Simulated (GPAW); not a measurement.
# Monolayer TaSeS: surface electronic structure, part 6 of 8

Aim: the bands that angle-resolved photoemission would see on monolayer TaSeS, and the vacuum level. Spin–orbit coupling is left out of the bands unless a step names it.

GPAW 26.7.0; DFT, PBEsol, PAW datasets of GPAW, plane waves, scalar-relativistic.

So far, work function, upper face (eV): step 3 (relaxation) 5.05; step 4 (layer-resolved bands, DOS and potential) 5.05.

**6. Before relaxation**

System of this step: TaSeS. The cell holds 3 atoms: 1 S, 1 Ta and 1 Se. Its edges and angles: a = 3.433 Å, b = 3.433 Å, c = 18.210 Å, α = 90.0°, β = 90.0°, γ = 120.0°. It derives from TaSeS. How the cell was made: sheets cut from a layered crystal; 1 sheet. Regions: L1, 1 atom (1 S); L2, 1 atom (1 Ta); L3, 1 atom (1 Se). Vacuum lies along c.

The unrelaxed cell shows how much of the result comes from relaxation.

File run.py:

```python
import json
import numpy as np
from ase import Atoms
from ase.parallel import paropen
from gpaw import GPAW, PW, FermiDirac, Mixer, MixerDif, setup_paths

setup_paths.insert(0, '.')
atoms = Atoms(['S', 'Ta', 'Se'],
              cell=[[3.433328, 0.0, 0.0], [-1.716664, 2.973349, 0.0], [0.0, 0.0, 18.210132]],
              scaled_positions=[[0.333333, 0.666667, 0.588141], [0.0, 0.0, 0.505586], [0.666667, 0.333333, 0.411859]],
              pbc=(True, True, False),
              magmoms=[0.0, -0.6, 0.0])
params = dict(mode=PW(420),
              xc='PBEsol',
              kpts={'size': (12, 12, 1), 'gamma': True},
              occupations=FermiDirac(0.05),
              nbands=-8,
              maxiter=200,
              txt='gs.txt',
              mixer=MixerDif(0.05, 8, 80),
              poissonsolver={'dipolelayer': 'xy'})
atoms.calc = calc = GPAW(**params)
atoms.get_potential_energy()
ef = calc.get_fermi_level()
nk, ns = len(calc.get_ibz_k_points()), calc.get_number_of_spins()
out = dict(free=atoms.get_potential_energy(force_consistent=True), ef=ef, nel=calc.get_number_of_electrons(), cell=atoms.cell[:], frac=atoms.get_scaled_positions(wrap=False),
           eig=[[calc.get_eigenvalues(k, s) for k in range(nk)] for s in range(ns)], forces=atoms.get_forces(apply_constraint=False), moments=atoms.get_magnetic_moments())
out['v'] = calc.get_electrostatic_potential().mean(axis=(0, 1))
out['site_potential'] = calc.get_atomic_electrostatic_potentials()
dos = calc.dos(shift_fermi_level=False)
e = ef + np.arange(-30, 12, 0.05)
out['e'], out['dos'] = e - ef, dos.raw_dos(e, width=0.15)
kpts = [[0.333333, 0.333333, 0.0], [0.316667, 0.316667, 0.0], [0.3, 0.3, 0.0], [0.283333, 0.283333, 0.0], ..., [0.35, 0.3, 0.0]]  # list cut here
bands = calc.fixed_density(kpts=kpts, symmetry='off', txt='bands.txt', convergence={'bands': -2})
out['band_e'] = [[bands.get_eigenvalues(k, s) for k in range(len(kpts))] for s in range(ns)]
bands.write('bands.gpw', mode='all')
with paropen('out.json', 'w') as f:
    json.dump(out, f, default=lambda a: a.tolist())
```

Command:

```bash
$ gpaw-setup -f PBEsol S > setup.log
$ gpaw-setup -f PBEsol Ta > setup.log
$ gpaw-setup -f PBEsol Se > setup.log
$ OMP_NUM_THREADS=1 mpirun -n 4 gpaw python run.py > run.log
```

Numbers of over 12 decimals in the logs are rounded to 6 here.

What it wrote:

```text
__  _  _
 | _ |_)|_||  |
 |__||  | ||/\| - 26.7.0

units:  Angstrom and eV
cores:  4
OpenMP: True

Versions:

Paths:

Git-hashes:

OMP_NUM_THREADS: 1

Environment variables:
  GPAW_CPUPY:          False
  GPAW_DEBUG:          False
  GPAW_MPI_BACKEND:    cgpaw
  GPAW_MPI_OPTIONS:    None
  GPAW_NO_C_EXTENSION: False
  GPAW_NO_GPU_MPI:     False
  GPAW_TRACE:          False
  GPAW_USE_GPUS:       False

Input parameters:
  mode=PW(ecut=420.0),
  kpts=MonkhorstPack(size=(12, 12, 1), gamma=True),
  maxiter=200,
  mixer=Pulay(name='pulay', nmaxold=8, beta=0.05, weight=80, sigma=0.015, g_ss=None),
  nbands=-8,
  occupations=Occupations(name='fermi-dirac', width=0.05, fixmagmom=False),
  poissonsolver=PoissonSolver(dipolelayer='xy'),
  xc=XC(name='PBEsol')

Diagonalizing LCAO Hamiltonian
Converting LCAO to pw mode

         S

       Ta

            Se

Atoms  # Å, Bohr magnetons
|   | symbol |         x |        y |         z |    initial magnetic moments |
|---|--------|-----------|----------|-----------|-----------------------------|
| 0 |      S | -0.000002 | 1.982234 | 10.710125 | ( 0.0000,  0.0000,  0.0000) |
| 1 |     Ta |  0.000000 | 0.000000 |  9.206788 | ( 0.0000,  0.0000, -0.6000) |
| 2 |     Se |  1.716666 | 0.991115 |  7.500007 | ( 0.0000,  0.0000,  0.0000) |

Unit cell  # Å
| periodic |         x |        y |         z |   lengths |     angles |
|----------|-----------|----------|-----------|-----------|------------|
|      yes |  3.433328 | 0.000000 |  0.000000 |  3.433328 |  90.000000 |
|      yes | -1.716664 | 2.973349 |  0.000000 |  3.433328 |  90.000000 |
|       no |  0.000000 | 0.000000 | 18.210132 | 18.210132 | 120.000002 |

Number of symmetries: 1
Symmetry operations  # r_c * U_cc + t_c -> r_c
|   | kind |            matrix            |
|---|------|------------------------------|
| 0 |  E   |  1, 0, 0,  0, 1, 0,  0, 0, 1 |

BZ-sampling:
  Number of BZ points: 144
  Number of IBZ points: 74

  Monkhorst-Pack size: [12, 12, 1]
  Monkhorst-Pack shift: [0.041667, 0.041667, 0.0]

K-points  # in reciprocal-cell coordinates
|     |                                coordinates |     weight |
|-----|--------------------------------------------|------------|
|   0 | ( -0.00000000,  -0.00000000,   0.00000000) | 0.00694444 |
|   1 | ( -0.00000000,   0.08333333,   0.00000000) | 0.01388889 |
|   2 | ( -0.00000000,   0.16666667,   0.00000000) | 0.01388889 |
|   3 | ( -0.00000000,   0.25000000,   0.00000000) | 0.01388889 |
|   4 | ( -0.00000000,   0.33333333,   0.00000000) | 0.01388889 |
|   5 | ( -0.00000000,   0.41666667,   0.00000000) | 0.01388889 |
|   6 | ( -0.00000000,   0.50000000,   0.00000000) | 0.00694444 |
|   7 | (  0.08333333,  -0.41666667,   0.00000000) | 0.01388889 |
|   8 | (  0.08333333,  -0.33333333,   0.00000000) | 0.01388889 |
|   9 | (  0.08333333,  -0.25000000,   0.00000000) | 0.01388889 |
| ... |                                            |            |
|  73 | (  0.50000000,   0.50000000,   0.00000000) | 0.00694444 |

Plane wave coefficients: 3660
Cutoff: 420.0 eV

Spin-components: 2 (collinear spins)
Bands:           21
Projectors:      16
Spin-degeneracy: 1
Datatype:        complex128

  Storage: CPU
  Wave functions: 178_473_792 bytes (44_618_448 per core)
  Projectors: 118_982_528 bytes (29_745_632 per core)

Parallelization:
  kpt:    4
  domain: 1
  band:   1

Density:
  Valence electrons: 25.0
  Components: 2
  Grid points: [18 18 90]
  Charge: 0.0  # |e|

Potential:
  Grid points: [18 18 90]

species:
  S:
    name:    Sulfur
    Z:       16.0
    valence: 6
    core:    10
    charge:  0.0  # [|e|]
    compensation charges:
      type: gauss
      rc: 0.24  # [Å]
      lmax: 2
    cutoffs:
      filter: 1.77  # [Å]
      core: 1.66  # [Å]
    projectors
    | kind |    occ | energy [eV] | rcut [Å] |
    |------|--------|-------------|----------|
    |   3s |  2.000 |     -17.192 |    0.974 |
    |   3p |  4.000 |      -6.978 |    0.979 |
    |    s |        |      10.020 |    0.974 |
    |    p |        |      20.234 |    0.979 |
    |    d |        |       0.000 |    0.900 |

    Using partial waves for S as LCAO basis

  Ta:
    name:    Tantalum
    Z:       73.0
    valence: 13
    core:    60
    charge:  0.0  # [|e|]
    compensation charges:
      type: gauss
      rc: 0.42  # [Å]
      lmax: 2
    cutoffs:
      filter: 2.36  # [Å]
      core: 3.45  # [Å]
    projectors
    | kind |    occ | energy [eV] | rcut [Å] |
    |------|--------|-------------|----------|
    |   5s |  2.000 |     -72.818 |    1.365 |
    |   6s |  2.000 |      -5.457 |    1.365 |
    |   5p |  6.000 |     -39.444 |    1.349 |
    |   6p |  0.000 |      -1.369 |    1.349 |
    |   5d |  3.000 |      -3.632 |    1.307 |
    |    d |        |      23.579 |    1.307 |

    Using partial waves for Ta as LCAO basis

  Se:
    name:    Selenium
    Z:       34.0
    valence: 6
    core:    28
    charge:  0.0  # [|e|]
    compensation charges:
      type: gauss
      rc: 0.27  # [Å]
      lmax: 2
    cutoffs:
      filter: 1.77  # [Å]
      core: 2.67  # [Å]
    projectors
    | kind |    occ | energy [eV] | rcut [Å] |
    |------|--------|-------------|----------|
    |   4s |  2.000 |     -17.281 |    0.847 |
    |   4p |  4.000 |      -6.511 |    1.005 |
    |    s |        |       9.930 |    0.847 |
    |    p |        |      20.700 |    1.005 |
    |    d |        |       0.000 |    0.847 |

    Using partial waves for Se as LCAO basis

Reference energy: -500944.671244  # eV

eigensolver:
  PPCG
  Converge bands: occupied
  niter=2

density mixing:
  Pulay-Mixer
  Linear mixing parameters: 0.05
  Old densities: 8
  Fourier metric: weight=80, sigma=0.015

occupation numbers:
  Fermi-Dirac:
    width: 0.0500  # eV

<gpaw.new.pw.poisson.DipoleLayerPWPoissonSolver object at 0x472dec98aab0>
xc functional:
  name: PBEsol with 2 nearest neighbor stencil

Initialization done in: 2.162 s

convergence criteria:
- Maximum [total energy] change in last 3 cyles: 0.0005 eV / valence electron
- Maximum integral of absolute [dens]ity change: 0.0001 electrons / valence electron
- Maximum integral of absolute [eigenst]ate change: 4e-08 eV^2 / valence electron
maximum number of iterations: 200

SCF iterations
|iter     |     time |      energy | eigst |  dens |  magmom |
|---------|----------|-------------|-------|-------|---------|
|iter:   1|       0s |  -21.922012 | +0.11 |       |  -0.5989|
|iter:   2|       6s |  -21.849677 | -1.38 | -1.06 |  -0.5782|
|iter:   3|      11s |  -21.581828 | -1.67 | -1.10 |  -0.4761|
|iter:   4|      17s |  -21.550589 | -2.62 | -1.29 |  -0.4406|
|iter:   5|      22s |  -21.519860 | -2.45 | -1.35 |  -0.3587|
|iter:   6|      28s |  -21.521357 | -2.88 | -1.51 |  -0.2786|
|iter:   7|      33s |  -21.559644 | -2.37 | -1.69 |  -0.1367|
|iter:   8|      39s |  -21.523960 | -2.55 | -1.73 |  -0.1349|
|iter:   9|      44s |  -21.524016 | -3.86 | -2.27 |  -0.1198|
|iter:  10|      50s |  -21.524632c| -4.30 | -2.35 |  -0.0821|
|iter:  11|      55s |  -21.524752c| -5.05 | -2.62 |  -0.0747|
|iter:  12|      61s |  -21.525224c| -4.94 | -2.67 |  -0.0415|
|iter:  13|      66s |  -21.525347c| -5.41 | -2.94 |  -0.0270|
|iter:  14|      72s |  -21.525427c| -5.48 | -3.07 |  -0.0120|
|iter:  15|      77s |  -21.525445c| -5.87 | -3.40 |  -0.0036|
|iter:  16|      83s |  -21.525447c| -6.85 | -3.80 |  -0.0022|
|iter:  17|      88s |  -21.525447c| -7.33 | -3.92 |  -0.0013|
|iter:  18|      94s |  -21.525448c| -7.49c| -4.07c|  -0.0008|

Converged in 18 steps
SCF loop duration: 98.564 s (5.476 s/step)
Energy contributions relative to reference atoms: (reference = -500944.671244)

Energy contributions:
  Kinetic:          13.491963
  Coulomb:         -16.246816
  Zero:             -0.265580
  External:          0.000000
  Xc:              -18.498059
  Entropy:          -0.013912
  Spinorbit:         0.000000
  ----------------------------
  Free energy:     -21.532404
  Extrapolated:    -21.525448

dipole moment: (-5.656502, -10.988148, -0.022666)  # |e|*Ang

Total magnetic moment: (0.000000, 0.000000, -0.000759)

Local magnetic moments
|        x |        y |         z |
|----------|----------|-----------|
| 0.000000 | 0.000000 | -0.000035 |  # S    0
| 0.000000 | 0.000000 | -0.000443 |  # Ta   1
| 0.000000 | 0.000000 |  0.000057 |  # Se   2

Fermi level: -0.652
Eigenvalues  # (at kpt = [-0.000, -0.000, 0.000])
| band index |      eig [eV] | occ [0-1] |      eig [eV] | occ [0-1] |
|------------|---------------|-----------|---------------|-----------|
|          0 |       -69.355 |     1.000 |       -69.355 |     1.000 |
|        ... |               |           |               |           |
|          4 |       -15.253 |     1.000 |       -15.253 |     1.000 |
|          5 |       -13.998 |     1.000 |       -13.998 |     1.000 |
|          6 |        -6.722 |     1.000 |        -6.723 |     1.000 |
|          7 |        -4.152 |     1.000 |        -4.152 |     1.000 |
|          8 |        -4.152 |     1.000 |        -4.152 |     1.000 |
|          9 |        -3.255 |     1.000 |        -3.255 |     1.000 |
|         10 |        -0.961 |     0.998 |        -0.960 |     0.998 |
|         11 |        -0.961 |     0.998 |        -0.960 |     0.998 |
|         12 |        -0.526 |     0.075 |        -0.527 |     0.076 |
|         13 |        -0.526 |     0.075 |        -0.527 |     0.076 |
|         14 |        -0.384 |     0.005 |        -0.385 |     0.005 |
|         15 |         3.235 |     0.000 |         3.235 |     0.000 |
|         16 |         3.235 |     0.000 |         3.235 |     0.000 |
|         17 |         3.314 |     0.000 |         3.313 |     0.000 |
|         18 |         4.094 |     0.000 |         4.093 |     0.000 |
|         19 |         4.275 |     0.000 |         4.275 |     0.000 |
|         20 |         4.728 |     0.000 |         4.728 |     0.000 |

No gap
No difference between direct/indirect transitions
vacuum-level: 4.232  # V
Workfunctions: 5.085, 4.683 eV (top, bottom)

Forces  # eV/Ang
|        x |        y |        z |
|----------|----------|----------|
|  0.00002 | -0.00001 | -0.49871 |  # S    0
| -0.00000 |  0.00000 | -0.00290 |  # Ta   1
| -0.00001 |  0.00000 |  0.50267 |  # Se   2

Force computation time: 0.266  # s

timing:  # [seconds]
  Total:  146.303  # ━━━━━━━━━━━━━━━━━━━━━━━━━━━━━━━━━━━━━━━━━━━━━━━━━━━━━━━━
  Init:     1.741  # ╸
  SCF:     98.564  # ━━━━━━━━━━━━━━━━━━━━━━━━━━━━━━━━━━━━━╸
  Forces:   0.266  #

Max RSS: 336.766  # MiB
```

Wall time 2.5 min (4 MPI ranks of Arm Neoverse V1, shared host); 9.9 min of CPU time.

Numbers from this step:

- free energy: -21.53 eV
- Fermi energy: -0.6515 eV
- work function, upper face: 5.085 eV
- work function, lower face: 4.683 eV
- DOS at the Fermi level: 1.725 states/eV/cell

A(k,E), total, spin up over k along the path and E. Zero: Fermi level.

Ten even steps from '_' (0.04 eV⁻¹) to '@' (3.83 eV⁻¹), each cell a mean:
```
%%++::....__....--::..______..::++**==..______________..--%%
::==++====--------++==......==**--..__________________..--::
____..--==----------++##++##++::..____________________::..__
________..::--------==**@@##==--::..______________..::..____
__________________....==##++::..::--::__________..::..______
__________________..--++::====......::--::::....::..________
________________..--==..__..----::......::------..__________
____________..::----::______::----==------------..__________
________..::----==++--..__..::======--::........--..________
______::--::::--==--::------::--::..::----::::::::==....____
..::----::--------......::......--......::--------==++--::..
%%**==--====----------======----==++--------::::::::====**%%
++++**##++--::--::::--========::..----::--========++++**++++
..::======----::..--::..__..::--::..--------============::..
::==--::::====----..__________..----====--::::----::::::==::
##++======++++==..______________..::--::----::::::::----++##
====------::..::--..__________..::------..____________..--==
....::....______..::--::::::----..____..::..________..--::..
____________________....::::..____________::::::::--::..____
____________________________________________..::::..________
____________________________________________________________
____________________________________________________________
```
Columns: k along the path (Å⁻¹) from 0 to 2.89; rows upwards: E (eV) from -7.7 to 1.50.

Peaks of A(k,E) at the labelled points: for each region the eleven nearest the zero at most, each over 6 % of that point's highest, and the highest may be left out; weight and spread sum the levels within three half widths or 0.3 eV, so near peaks share levels. Peaks of the spectral function, the first 40 of 58 rows:

```
point  weight on  E (eV)  A (1/eV)  weight near the peak  rms spread of levels (eV)
    K      total    -5.1     7.066                     6                      0.137
    K      total   -3.44     9.453                     6                      0.033
    K      total     1.4     8.908                     6                      0.056
    K        top   -5.16     2.672                 1.919                      0.085
    K        top   -3.46     2.975                 1.901                      0.036
    K        top    1.42     1.296                 0.854                      0.049
    K     middle   -5.02     0.866                  0.69                       0.13
    K     middle   -3.44     1.585                 1.007                      0.033
    K     middle     1.4     4.136                 2.816                      0.058
    K     bottom   -4.96     2.009                 1.668                      0.161
    K     bottom   -3.42     3.101                  1.93                      0.014
    K     bottom    1.44     1.491                 0.953                      0.033
    Γ      total   -6.08     3.246                     2                          0
    Γ      total    -3.5     6.596                     4                          0
    Γ      total    -2.6     3.599                     2                          0
    Γ      total    -0.3     7.932                    10                      0.242
    Γ      total    0.14     9.715                    10                      0.242
    Γ        top   -6.08      0.89                 0.548                          0
    Γ        top    -3.5     1.988                 1.212                          0
    Γ        top    -2.6     0.936                 0.513                          0
    Γ        top    -0.3     2.257                 2.303                      0.265
    Γ        top     0.2     1.756                 2.303                      0.265
    Γ     middle   -6.08      1.21                 0.751                          0
    Γ     middle    -3.5     1.999                 1.235                          0
    Γ     middle   -2.62     0.417                 0.187                          0
    Γ     middle    0.14     3.267                 2.322                      0.136
    Γ     bottom   -6.08     0.677                 0.418                          0
    Γ     bottom    -3.5     0.679                 0.379                          0
    Γ     bottom    -2.6     1.218                 0.727                          0
    Γ     bottom    -0.3     2.954                 2.427                      0.231
    M      total   -6.52      3.28                     2                          0
    M      total   -4.78     3.646                     2                          0
    M      total   -4.12      3.97                     4                       0.27
    M      total    -3.6     3.905                     4                       0.27
    M      total   -2.76     3.613                     2                          0
    M      total   -1.64     3.742                     4                      0.276
    M      total    -1.1      3.67                     4                      0.276
    M        top   -6.52     0.957                 0.581                          0
    M        top   -4.78     1.209                  0.66                          0
    M        top   -4.12     1.407                 1.527                      0.269
```

From the Fermi level. Planar mean, electrostatic potential against z:

```
z (Å)  planar mean, electrostatic potential (eV)
  0.0                                       4.88
  0.5                                       4.68
  1.0                                       4.68
  1.5                                       4.68
  2.0                                       4.68
  2.5                                       4.68
  3.0                                       4.68
  3.5                                       4.68
  4.0                                       4.68
  4.5                                       4.68
  5.0                                       4.66
  5.5                                       4.57
  6.0                                       4.16
  6.5                                       2.25
  7.0                                      -5.61
  7.5                                      -18.7
  8.0                                      -7.82
  8.5                                      -6.80
  9.0                                      -17.9
  9.5                                      -16.1
 10.0                                      -6.88
 10.5                                      -13.3
 11.0                                      -9.44
 11.5                                       1.50
 12.0                                       4.36
 12.5                                       4.94
 13.0                                       5.06
 13.5                                       5.08
 14.0                                       5.08
 14.5                                       5.08
 15.0                                       5.08
 15.5                                       5.08
 16.0                                       5.08
 16.5                                       5.08
 17.0                                       5.08
 17.5                                       5.08
 18.0                                       5.00
```

(Continued in part 7 of 8.)

[Logs are printed without paths, hosts, clocks, repeated set-up lines and the standing remarks that a program may print on its own settings, such as how far it seeks lower states.]

[Hosts, paths, dates, database ids (printed as entryN), source tags and the programs' standing remarks are cut or masked in the printed files.]

[Maps of the electrostatic potential energy from the unnamed code leave out the sawtooth potential of an applied field or a dipole correction, so their vacuum need not be flat; work functions include it.]
